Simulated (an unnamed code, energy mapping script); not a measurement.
## CrSBr monolayer: energy mapping under PBE+U with a computed U

Aim: the exchange couplings of CrSBr monolayer from the energies of a few collinear orders, and the ordering temperature that they give.

Calculated with the unnamed code; PBE with U on Cr d by linear response, ortho-atomic projectors; plane waves, U on orthogonalised atomic orbitals unless named otherwise, collinear spin, no spin–orbit coupling.

**1. The structure**

The cell holds 6 atoms: 2 Cr, 2 S and 2 Br. Cell: a = 3.540 Å, b = 4.755 Å, c = 20.608 Å, α = 90.0°, β = 90.0°, γ = 90.0°. It derives from CrSBr. one layer cut from the bulk crystal, unrelaxed, 15 A of vacuum. Vacuum lies along c.

The cell comes from a database of computed structures, and need not be the one that the compound takes in experiment.

With a computed U no number in the result is fitted to experiment, though U carries the errors of its own one-shot run.

**2. U by linear response**

A small shift of the shell's potential moves charge, once with all else frozen (χ₀) and once with the crystal screening it (χ); U is the difference of their inverses, taken as matrices. The response is summed over a mesh of wavevectors, so that a shifted site feels less of its own images.

The input, input.yaml:

```yaml
crystal:
  lattice:
    - [3.540456, 4.755472, 0.0]
    - [0.0, 9.510944, 0.0]
    - [0.0, 0.0, 20.607928]
  atoms:
    - { symbol: Cr, position: [0.5, 0.75, 0.45061], spin: 3.0 }
    - { symbol: Cr, position: [0.5, 0.25, 0.45061], spin: -3.0 }
    - { symbol: S, position: [0.5, 0.0, 0.471284] }
    - { symbol: S, position: [0.5, 0.5, 0.471284] }
    - { symbol: S, position: [0.0, 0.0, 0.528716] }
    - { symbol: S, position: [0.0, 0.5, 0.528716] }
    - { symbol: Br, position: [0.0, 0.0, 0.363938] }
    - { symbol: Br, position: [0.0, 0.5, 0.363938] }
    - { symbol: Cr, position: [0.0, 0.25, 0.54939], spin: 3.0 }
    - { symbol: Cr, position: [0.0, 0.75, 0.54939], spin: -3.0 }
    - { symbol: Br, position: [0.5, 0.0, 0.636062] }
    - { symbol: Br, position: [0.5, 0.5, 0.636062] }
magnetization:
  spin_polarized: true
kpoints:
  mp_grid: { grid: [8, 4, 1] }
hamiltonian:
  xc: pbe
  hubbard:
    sites: [{ species: Cr, l: d, u_eff: linear-response }]
    projectors: ortho-atomic
    lr: { qmesh: [2, 1, 1], qmesh_shift: [0.5, 0.5, 0.0] }
scf:
  occupations: { method: fermi_dirac, width: 0.05 }
output:
  eigenvalues: true
```

Run with:

```bash
dft run input.yaml --threads 4 --pin off --max-ram 8192MiB --backend cpu --events-out ev --progress --plain --runs-dir out
```

Numbers of over 12 decimals in the logs are rounded to 6 here.

The log of the run:

```text
Engine: dft, aarch64-unknown-linux-gnu
Pseudopotentials: kind: paw
Pseudopotential: Cr, paw, valence charge 14, recommended cutoff 420 eV (normal), Cr.paw
Pseudopotential: S, paw, valence charge 6, recommended cutoff 420 eV (normal), S.paw
Pseudopotential: Br, paw, valence charge 7, recommended cutoff 420 eV (normal), Br.paw
Functional definition: PBE
  parameter kappa = 0.804
  parameter beta = 0.066725
  exchange = pbe_x(kappa = kappa, mu = beta*pi^2/3)
  correlation = pbe_c(beta = beta)
davidson cushion auto → off  (block headroom 18 ≥ Hubbard manifold empty extent 10; pin scf.eigensolver.cushion to override)
LR-U cycle 1: input U_eff = [0.000, 0.000, 0.000, 0.000] eV
Crystal: 12 atoms, lattice volume = 693.932 Å³
Basis set: ecut = 420 eV, 13557 PW (Γ)
Bands: 72, of which v1, the nominal top of the filled ones, is band 54 counted from 1 (53 counted from 0)
Symmetry: 4 space group operations
Space group: P2/c (ITA 13), of the structure as read, at distance tolerance 8.9e-5 Å
Magnetic group: BNS 13.70 (UNI 77), of the structure as read, at distance tolerance 8.9e-5 Å
k-points: 18 of 32
Non-local potential: Cr, projectors of the file, l = 0: 3, l = 1: 2, l = 2: 3, l = 3: 1
Non-local potential: S, projectors of the file, l = 0: 2, l = 1: 2, l = 2: 2
Non-local potential: Br, projectors of the file, l = 0: 2, l = 1: 2, l = 2: 2
PAW form: soft (Blöchl's): semilocal exchange-correlation on the pseudo side does not see the compensation charge
PAW one-centre angular grid: Cr, 590 points (default); XC on 64 Gauss nodes
PAW one-centre angular grid: S, 110 points (default); XC on 64 Gauss nodes
PAW one-centre angular grid: Br, 110 points (default); XC on 64 Gauss nodes
Initial density: superposition of atomic densities (neutral atoms: chi_scale 0, normalization atom)
Starting moments: Σ|m| = 12 μB on 4 of 12 sites
Starting magnetic order: antiferromagnet; a translation exchanges its spin sublattices: spin-degenerate at every k-point
Initial wavefunctions: pseudopotential atomic-orbital guess
Functional: x = pbe(κ = 0.804, μ = 0.219515), c = pbe(β = 0.066725)
iter 1 solved again at ethr=4.56e-2 eV; its pass at ethr=1.00e-1 eV (dr2=4.92e1 eV) is discarded
SCF iter   1: F=—  HF=-28267.933674 eV  |F-HF|=—  |Δ(HF+E_count)|=         —  Δρ=4.39e-2 (↑4.39e-2 ↓4.39e-2)  dr2=4.91e1  dr2_m=3.38e0  M=0.000 μB ∫|m|=11.024 μB  β_m=0.30  ethr=4.56e-2  ⟨swp⟩=2.2  Hψ=6446  notcnv=0
preconditioner: auto → Resta (q_TF=auto, 2.001 Å⁻¹)  ε∞=2.8  [insulator: Δε(μ)=0.620 eV  Ē_g=9.169 eV  σ=0.050 eV  W_gap=1.00  n_scr=88 (ndim 8)  ℏωp=12.3 eV  f_vac=0.597  D(μ)=0.06/eV (n_scr^D=0)  ε∞_Penn≈2.8  vacuum switching on, ρ_ref=6.1e-3 e/Å³]
spin=Collinear: Resta preconditioning applied to the charge; magnetization (m = ρ↑ − ρ↓) channel mixes plain (no charge-response kernel on spin).
iter 2 solved again at ethr=3.36e-3 eV; its pass at ethr=4.54e-2 eV (dr2=3.63e0 eV) is discarded
SCF iter   2: F=—  HF=-28260.584955 eV  |F-HF|=—  |Δ(HF+E_count)|=    7.35e0  Δρ=1.40e-2 (↑1.40e-2 ↓1.40e-2)  dr2=3.66e0  dr2_m=3.92e-1  M=0.000 μB ∫|m|=12.744 μB  β_m=1.00  ethr=3.36e-3  ⟨swp⟩=5.4  Hψ=6027  notcnv=0  defer=18
SCF iter   3: F=—  HF=-28260.800544 eV  |F-HF|=—  |Δ(HF+E_count)|=   2.16e-1  Δρ=6.45e-3 (↑6.45e-3 ↓6.45e-3)  dr2=8.43e-1  dr2_m=2.08e-2  M=0.000 μB ∫|m|=12.739 μB  β_m=0.30  ethr=3.36e-3  ⟨swp⟩=5.3  Hψ=3130  notcnv=0  defer=10
SCF iter   4: F=—  HF=-28260.810943 eV  |F-HF|=—  |Δ(HF+E_count)|=   1.04e-2  Δρ=3.42e-3 (↑3.42e-3 ↓3.42e-3)  dr2=2.40e-1  dr2_m=8.87e-3  M=0.000 μB ∫|m|=12.869 μB  β_m=1.00  ethr=7.81e-4  ⟨swp⟩=5.3  Hψ=3406  notcnv=0  defer=32
SCF iter   5: F=—  HF=-28260.888749 eV  |F-HF|=—  |Δ(HF+E_count)|=   7.78e-2  Δρ=2.35e-3 (↑2.35e-3 ↓2.35e-3)  dr2=1.41e-1  dr2_m=7.07e-3  M=0.000 μB ∫|m|=12.778 μB  β_m=0.30  ethr=2.22e-4  ⟨swp⟩=5.3  Hψ=3746  notcnv=0  defer=14
SCF iter   6: F=—  HF=-28260.928314 eV  |F-HF|=—  |Δ(HF+E_count)|=   3.96e-2  Δρ=1.78e-3 (↑1.78e-3 ↓1.78e-3)  dr2=1.12e-1  dr2_m=3.40e-4  M=0.000 μB ∫|m|=12.838 μB  β_m=1.00  ethr=1.30e-4  ⟨swp⟩=4.5  Hψ=3502  notcnv=0  defer=4
SCF iter   7: F=—  HF=-28260.936881 eV  |F-HF|=—  |Δ(HF+E_count)|=   8.57e-3  Δρ=3.28e-4 (↑3.28e-4 ↓3.28e-4)  dr2=3.91e-4  dr2_m=5.96e-4  M=0.000 μB ∫|m|=12.774 μB  β_m=0.30  ethr=1.04e-4  ⟨swp⟩=3.1  Hψ=2769  notcnv=0  defer=2
SCF iter   8: F=—  HF=-28260.949152 eV  |F-HF|=—  |Δ(HF+E_count)|=   1.23e-2  Δρ=3.27e-4 (↑3.27e-4 ↓3.27e-4)  dr2=3.28e-4  dr2_m=6.26e-4  M=0.000 μB ∫|m|=12.752 μB  β_m=0.30  ethr=3.62e-7  ⟨swp⟩=5.0  Hψ=3729  notcnv=0  defer=2
[...]
spin-set hold released at iteration 15 (site moments' squared step at or under half its running peak, from the soft ceiling on): the magnetisation degrees of freedom join the quasi-Newton model from the next iteration; the mixer history was flushed
[...]
SCF 1 converged in 22 iterations: F = -28260.962690 eV  dr2 = 2.96e-12
[...]
LR-U reference ψ shed before the perturbed-orbit SCFs — 0.52 GiB of wavefunction and exchange-operator storage released
NSCF: frozen V_eff on 18 k-points
NSCF: frozen V_eff on 64 k-points
DFPT response loops at q = (0.25, -0.5, 0) (fractional): preconditioner auto → none (the input reference at scf.mixing.eps_inf says where Resta's filter doesn't serve); β = 0.30; Broyden in place of MSR1
LR-U cycle 1: largest |computed − input| of the U and V asked for = 3.9204 eV
LR-U result after 1 cycle(s), on the 2×1×1 q mesh at shift [0.5, 0.5, 0]:
  orbit [0, 8]: n₀ = 4.7755, χ₀ = -0.4935 eV⁻¹, χ = -0.1680 eV⁻¹, U = 3.920 eV, projected Ū = 3.920 eV over the magnetic orbit of site 0 (written back: yes)
  orbit [1, 9]: n₀ = 4.7755, χ₀ = -0.4935 eV⁻¹, χ = -0.1680 eV⁻¹, U = 3.920 eV, projected Ū = 3.920 eV over the magnetic orbit of site 0 (written back: yes)
  q = [0.2500, -0.5000, 0.0000], weight 1.0000: sites [0] shifted on 32 pairs of k-points with 72 bands, 9 passes, the loops' stops and last bands leave some 8.1e-5 eV⁻¹ in χ
[...]
spin=Collinear: Resta preconditioning applied to the charge; magnetization (m = ρ↑ − ρ↓) channel mixes plain (no charge-response kernel on spin).
[...]
spin-set hold released at iteration 8 (site moments contracting): the magnetisation degrees of freedom join the quasi-Newton model from the next iteration; the mixer history was flushed
[...]
SCF 2 converged in 16 iterations: F = -28251.853741 eV  dr2 = 2.32e-9
SCF converged after 16 iterations
an eigenvalue changed by more than its tolerance at an iteration that met the thresholds in force, so the SCF went on 1 time: the last check found none over its tolerance
Magnetization: 0.0000 μB (54.0000 up, 54.0000 down)
Absolute magnetization: 14.5356 μB (∫|ρ↑−ρ↓|, with the PAW one-centre terms)
Spin contamination: 6.5912 ħ² per cell (⟨S²⟩ above its minimum at these occupations)
Per-site moments (μB) at R_I (Å): [(2.925675, 0.986947), (-2.925675, 0.986947), (3.2372486914664085e-17, 0.986947), (-4.9437497679207944e-17, 0.986947), (9.310613223221136e-17, 0.986947), (-2.0083892418593375e-16, 0.986947), (-3.4672485952828215e-17, 1.037334), (2.5488097089975693e-17, 1.037334), (2.925675, 0.986947), (-2.925675, 0.986947), (-9.86895088836283e-17, 1.037334), (1.1700226308942705e-16, 1.037334)]
Free energy (F): -28251.853741 eV
Harris-Foulkes:  -28251.853741 eV  (|F-HF|=1.08e-9)
Internal energy: -28251.853741 eV  (E = F + TS)
E sigma→0 (E₀):  -28251.853741 eV
Entropy (-TS):   -0.000000 eV (-0.000 meV/atom)
Fermi energy:    -1.218023 eV
--- Per-component energies (eV) ---
  E_band       = -2142.123422
  E_kinetic    = 2325.252746
  E_local      = -65018.439783  (includes V_loc(G=0)·N_el)
  E_nonlocal   = 722.155584
  E_hartree    = 31174.947554
  E_xc         = -2000.347822
  E_vxc        = -1469.859957  (∫ρ·V_xc dr)
  E_hubbard    = 8.393722  (on-site DFT+U / exact-exchange correction)
  E_vhub       = -19.698945  (the Hubbard potential's part of the band-sum identity)
  E_paw        = -16175.867399  (= ΣΔE_a)
  E_vpaw       = -1031.436391  (= ΣTr[D̂ρ^β])
  E_aug_tail   = 0.001502  (compensation charges beyond the density's cutoff)
  E_ewald      = 20712.050156
  E_smearing   = -0.000000  (= −TS)
  E_closure    = -0.000000  (closes the sum)
  Σ components = -28251.853741   (vs F -28251.853741, Δ=0.00e0)
--- Band table (eV; the first three rows and the last of 36) ---
  k-point 0 ↑: bands = [... 50 lower, -2.6434, -2.5391, -1.9346, -1.8968, -0.3043, -0.2107, 0.3829, 0.4083, ... 14 higher]
  k-point 1 ↑: bands = [... 50 lower, -2.7183, -2.4258, -2.2972, -2.2421, -0.1622, 0.0389, 0.0953, 0.1793, ... 14 higher]
  k-point 2 ↑: bands = [... 50 lower, -2.6593, -2.6593, -2.2820, -2.2820, -0.1352, -0.1352, 0.0490, 0.0490, ... 14 higher]
  k-point 17 ↓: bands = [... 50 lower, -2.6262, -2.5644, -2.4123, -2.2334, -0.3847, -0.1910, -0.0807, 0.5204, ... 14 higher]
Occupation matrices written to <dir>
```

It took 6.2 min on 4 threads of Arm Neoverse V2, shared host; peak memory 5.2 GiB; 25 min of CPU time.

The response of each shell:

```
           site  electrons  χ₀ (1/eV)  χ (1/eV)  U (eV)
Cr1 and 1 alike      4.776    -0.4935   -0.1680    3.92
Cr2 and 1 alike      4.776    -0.4935   -0.1680    3.92
```

For Cr1 the on-site elements alone give 1/χ₀ − 1/χ = 3.92 eV, the inverses of the full matrices 3.92 eV, and the program reports 3.92 eV. The state, moments and gap printed next belong to the closing SCF at this U.

The mean over each element's sites is typed into the runs below, where the first set of runs used U = 3.5 eV on Cr d, ortho-atomic projectors.

**3. A run to fix the orbital filling**

A corrected shell can settle in several orbital fillings. One parallel run, with an occupation width a fifth wider than the orders use, therefore is to supply the occupation matrices. All orders start from them.

The input, input.yaml:

```yaml
crystal:
  lattice:
    - [3.540456, 0.0, 0.0]
    - [0.0, 4.755472, 0.0]
    - [0.0, 0.0, 20.607928]
  atoms:
    - { symbol: Cr, position: [0.5, 0.0, 0.45061], spin: 3.0 }
    - { symbol: S, position: [0.5, 0.5, 0.471284] }
    - { symbol: S, position: [0.0, 0.0, 0.528716] }
    - { symbol: Br, position: [0.0, 0.0, 0.363938] }
    - { symbol: Cr, position: [0.0, 0.5, 0.54939], spin: 3.0 }
    - { symbol: Br, position: [0.5, 0.5, 0.636062] }
magnetization:
  spin_polarized: true
kpoints:
  mp_grid: { grid: [7, 6, 1] }
hamiltonian:
  xc: pbe
  hubbard:
    sites: [{ species: Cr, l: d, u_eff: 3.92 }]
    projectors: ortho-atomic
scf:
  occupations: { method: fermi_dirac, width: 0.06 }
output:
  eigenvalues: true
```

The log of the run:

```text
[...]
Crystal: 6 atoms, lattice volume = 346.966 Å³
Basis set: ecut = 420 eV, 6737 PW (Γ)
Bands: 36, of which v1, the nominal top of the filled ones, is band 27 counted from 1 (26 counted from 0)
Symmetry: 8 space group operations
[...]
k-points: 16 of 42
[...]
Starting moments: Σ|m| = 6 μB on 2 of 6 sites
[...]
SCF iter   1: F=—  HF=-14127.764090 eV  |F-HF|=—  |Δ(HF+E_count)|=         —  Δρ=4.40e-2 (↑4.40e-2 ↓2.70e-2)  dr2=1.94e1  dr2_m=7.60e-1  M=6.000 μB ∫|m|=6.713 μB  β_m=1.00  ethr=3.10e-3  ⟨swp⟩=10.3  Hψ=6471  notcnv=0
[...]
SCF iter  12: F=-14126.061929 eV  HF=-14126.061929 eV  |F-HF|=4.68e-9  |Δ(HF+E_count)|=   1.25e-7  Δρ=1.20e-6 (↑1.20e-6 ↓1.07e-6)  dr2=1.31e-8  dr2_m=1.29e-9  M=6.000 μB ∫|m|=7.644 μB  ethr=1.85e-10  ⟨swp⟩=10.2  Hψ=4392  notcnv=0
SCF 1 converged in 12 iterations: F = -14126.061929 eV  dr2 = 1.31e-8
[...]
SCF converged after 12 iterations
Magnetization: 6.0000 μB (30.0000 up, 24.0000 down)
Absolute magnetization: 7.6398 μB (∫|ρ↑−ρ↓|, with the PAW one-centre terms)
[...]
Per-site moments (μB) at R_I (Å): [(2.971249, 0.986947), (-0.238095, 0.986947), (-0.238095, 0.986947), (-0.074284, 1.037334), (2.971249, 0.986947), (-0.074284, 1.037334)]
Free energy (F): -14126.061929 eV
[...]
Internal energy: -14126.061611 eV  (E = F + TS)
E sigma→0 (E₀):  -14126.061770 eV
Entropy (-TS):   -0.000318 eV (-0.053 meV/atom)
Fermi energy:    -1.476149 eV
[...]
--- Band table (eV; the first three rows and the last of 32) ---
  k-point 0 ↑: bands = [... 23 lower, -3.7396, -3.2889, -3.1665, -2.6230, -2.0626, -1.9244, -1.7809, -1.0913, ... 5 higher]
  k-point 1 ↑: bands = [... 23 lower, -3.8045, -3.3496, -3.1514, -2.7225, -2.5350, -2.0975, -1.9620, -0.6818, ... 5 higher]
  k-point 2 ↑: bands = [... 23 lower, -3.9369, -3.0677, -2.9139, -2.8062, -2.8005, -2.1717, -2.1084, 0.1266, ... 5 higher]
  k-point 15 ↓: bands = [... 23 lower, -2.9584, 1.8763, 1.8763, 2.3128, 2.3128, 2.5001, 2.5001, 2.8617, ... 5 higher]
Occupation matrices written to <dir>
```

Elapsed: 7.7 s, on 4 threads; peak memory 0.96 GiB.

Read from the output:

| Quantity | Value |
| --- | --- |
| final state | ferromagnetic |
| electrons in the corrected shells | 4.663, 4.663 e |
| largest moment | 2.971 μB |

**4. Order 1: parallel, cell A of 12 atoms**

The parallel order is the zero of energy for this cell and mesh.

The input, input.yaml:

```yaml
crystal:
  lattice:
    - [3.540456, 4.755472, 0.0]
    - [0.0, 9.510944, 0.0]
    - [0.0, 0.0, 20.607928]
  atoms:
    - { symbol: Cr, position: [0.5, 0.75, 0.45061], spin: 3.0 }
    - { symbol: Cr, position: [0.5, 0.25, 0.45061], spin: 3.0 }
    - { symbol: S, position: [0.5, 0.0, 0.471284] }
    - { symbol: S, position: [0.5, 0.5, 0.471284] }
    - { symbol: S, position: [0.0, 0.0, 0.528716] }
    - { symbol: S, position: [0.0, 0.5, 0.528716] }
    - { symbol: Br, position: [0.0, 0.0, 0.363938] }
    - { symbol: Br, position: [0.0, 0.5, 0.363938] }
    - { symbol: Cr, position: [0.0, 0.25, 0.54939], spin: 3.0 }
    - { symbol: Cr, position: [0.0, 0.75, 0.54939], spin: 3.0 }
    - { symbol: Br, position: [0.5, 0.0, 0.636062] }
    - { symbol: Br, position: [0.5, 0.5, 0.636062] }
magnetization:
  spin_polarized: true
kpoints:
  mp_grid: { grid: [7, 7, 1] }
hamiltonian:
  xc: pbe
  hubbard:
    sites:
      - { species: Cr, l: d, u_eff: 3.92 }
      - { site: 0, l: d, u_eff: 3.92, starting_ns: [{ spin: up, occupation_matrix: cr1_major }, { spin: down, occupation_matrix: cr1_minor }] }
      - { site: 1, l: d, u_eff: 3.92, starting_ns: [{ spin: up, occupation_matrix: cr1_major }, { spin: down, occupation_matrix: cr1_minor }] }
      - { site: 8, l: d, u_eff: 3.92, starting_ns: [{ spin: up, occupation_matrix: cr5_major }, { spin: down, occupation_matrix: cr5_minor }] }
      - { site: 9, l: d, u_eff: 3.92, starting_ns: [{ spin: up, occupation_matrix: cr5_major }, { spin: down, occupation_matrix: cr5_minor }] }
    projectors: ortho-atomic
    occupation_matrices:
      cr1_major:
        matrix:
          - [0.864, 0.0, 0.0, -0.211, 0.0]
          - [0.0, 0.544, 0.0, 0.0, 0.0]
          - [0.0, 0.0, 0.982, 0.0, 0.0]
          - [-0.211, 0.0, 0.0, 0.626, 0.0]
          - [0.0, 0.0, 0.0, 0.0, 0.988]
      cr1_minor:
        matrix:
          - [0.099, 0.0, 0.0, 0.076, 0.0]
          - [0.0, 0.248, 0.0, 0.0, 0.0]
          - [0.0, 0.0, 0.058, 0.0, 0.0]
          - [0.076, 0.0, 0.0, 0.196, 0.0]
          - [0.0, 0.0, 0.0, 0.0, 0.058]
      cr5_major:
        matrix:
          - [0.864, 0.0, 0.0, -0.211, 0.0]
          - [0.0, 0.544, 0.0, 0.0, 0.0]
          - [0.0, 0.0, 0.982, 0.0, 0.0]
          - [-0.211, 0.0, 0.0, 0.626, 0.0]
          - [0.0, 0.0, 0.0, 0.0, 0.988]
      cr5_minor:
        matrix:
          - [0.099, 0.0, 0.0, 0.076, 0.0]
          - [0.0, 0.248, 0.0, 0.0, 0.0]
          - [0.0, 0.0, 0.058, 0.0, 0.0]
          - [0.076, 0.0, 0.0, 0.196, 0.0]
          - [0.0, 0.0, 0.0, 0.0, 0.058]
scf:
  occupations: { method: fermi_dirac, width: 0.05 }
output:
  eigenvalues: true
```

The log of the run:

```text
[...]
Crystal: 12 atoms, lattice volume = 693.932 Å³
Basis set: ecut = 420 eV, 13557 PW (Γ)
Bands: 72, of which v1, the nominal top of the filled ones, is band 54 counted from 1 (53 counted from 0)
Symmetry: 16 space group operations
[...]
k-points: 16 of 49
[...]
Starting moments: Σ|m| = 12 μB on 4 of 12 sites
[...]
SCF iter   1: F=—  HF=-28259.344977 eV  |F-HF|=—  |Δ(HF+E_count)|=         —  Δρ=4.92e-2 (↑4.92e-2 ↓2.71e-2)  dr2=4.51e1  dr2_m=1.95e0  M=12.000 μB ∫|m|=12.847 μB  β_m=0.30  ethr=3.10e-3  ⟨swp⟩=11.6  Hψ=12078  notcnv=0
[...]
SCF iter  15: F=-28252.134758 eV  HF=-28252.134758 eV  |F-HF|=5.38e-9  |Δ(HF+E_count)|=  8.00e-10  Δρ=4.86e-7 (↑4.86e-7 ↓4.44e-7)  dr2=6.43e-9  dr2_m=1.88e-10  M=12.000 μB ∫|m|=15.309 μB  ethr=9.26e-11  ⟨swp⟩=14.7  Hψ=9646  notcnv=0
SCF 1 converged in 15 iterations: F = -28252.134758 eV  dr2 = 6.43e-9
[...]
SCF converged after 15 iterations
Magnetization: 12.0000 μB (60.0000 up, 48.0000 down)
Absolute magnetization: 15.3017 μB (∫|ρ↑−ρ↓|, with the PAW one-centre terms)
[...]
Per-site moments (μB) at R_I (Å): [(2.974160, 0.986947), (2.974160, 0.986947), (-0.240324, 0.986947), (-0.240324, 0.986947), (-0.240324, 0.986947), (-0.240324, 0.986947), (-0.074766, 1.037334), (-0.074766, 1.037334), (2.974160, 0.986947), (2.974160, 0.986947), (-0.074766, 1.037334), (-0.074766, 1.037334)]
Free energy (F): -28252.134758 eV
[...]
Internal energy: -28252.134662 eV  (E = F + TS)
E sigma→0 (E₀):  -28252.134710 eV
Entropy (-TS):   -0.000095 eV (-0.008 meV/atom)
Fermi energy:    -1.479542 eV
[...]
--- Specified on-site occupations, and those of the state reported ---
  electrons in the specified blocks: 18.6520 specified, 18.6557 found
  site 1 (l=d) ↑: largest change of an orbital's occupation 0.0038; electrons 4.0040 specified, 4.0069 found; spectral distance 0.0037
[...]
site 8 (l=d) ↓: largest change of an orbital's occupation 0.0008; electrons 0.6590 specified, 0.6570 found; spectral distance 0.0010
[...]
--- Band table (eV; the first three rows and the last of 32) ---
  k-point 0 ↑: bands = [... 50 lower, -3.5974, -3.5974, -3.2888, -3.1646, -2.7038, -2.7038, -2.6248, -2.0603, ... 14 higher]
  k-point 1 ↑: bands = [... 50 lower, -3.3647, -3.3262, -3.3184, -3.2407, -2.7102, -2.7072, -2.5704, -2.0793, ... 14 higher]
  k-point 2 ↑: bands = [... 50 lower, -3.4093, -3.3360, -3.0082, -2.9549, -2.7158, -2.6880, -2.6006, -2.4452, ... 14 higher]
  k-point 15 ↓: bands = [... 50 lower, 1.3916, 1.4929, 1.7857, 1.7857, 1.9801, 2.0411, 2.3123, 2.4181, ... 14 higher]
Occupation matrices written to <dir>
```

Elapsed: 35 s, on 4 threads; peak memory 2.5 GiB.

Spin moment in the sphere by atom:

| atom | spin moment in the sphere (μB) |
| --- | --- |
| Cr1 | 2.97 |
| Cr2 | 2.97 |
| S3 | -0.24 |
| S4 | -0.24 |
| S5 | -0.24 |
| S6 | -0.24 |
| Br7 | -0.07 |
| Br8 | -0.07 |
| Cr9 | 2.97 |
| Cr10 | 2.97 |
| Br11 | -0.07 |
| Br12 | -0.07 |

The run ends ferromagnetic.

(Continued in part 2 of 3.)

[Logs and program files are shortened in this print: banners, set-up blocks, solver, clock and traceback lines can be left out without a mark of their own.]

[Logs are printed without paths, hosts, clocks, repeated set-up lines and the standing remarks that a program may print on its own settings, such as how far it seeks lower states.]

[Hosts, paths, dates, database ids (printed as entryN), source tags and the programs' standing remarks are cut or masked in the printed files.]

[Where a cell is said to come from a database of computed structures, the database is the Materials Project.]
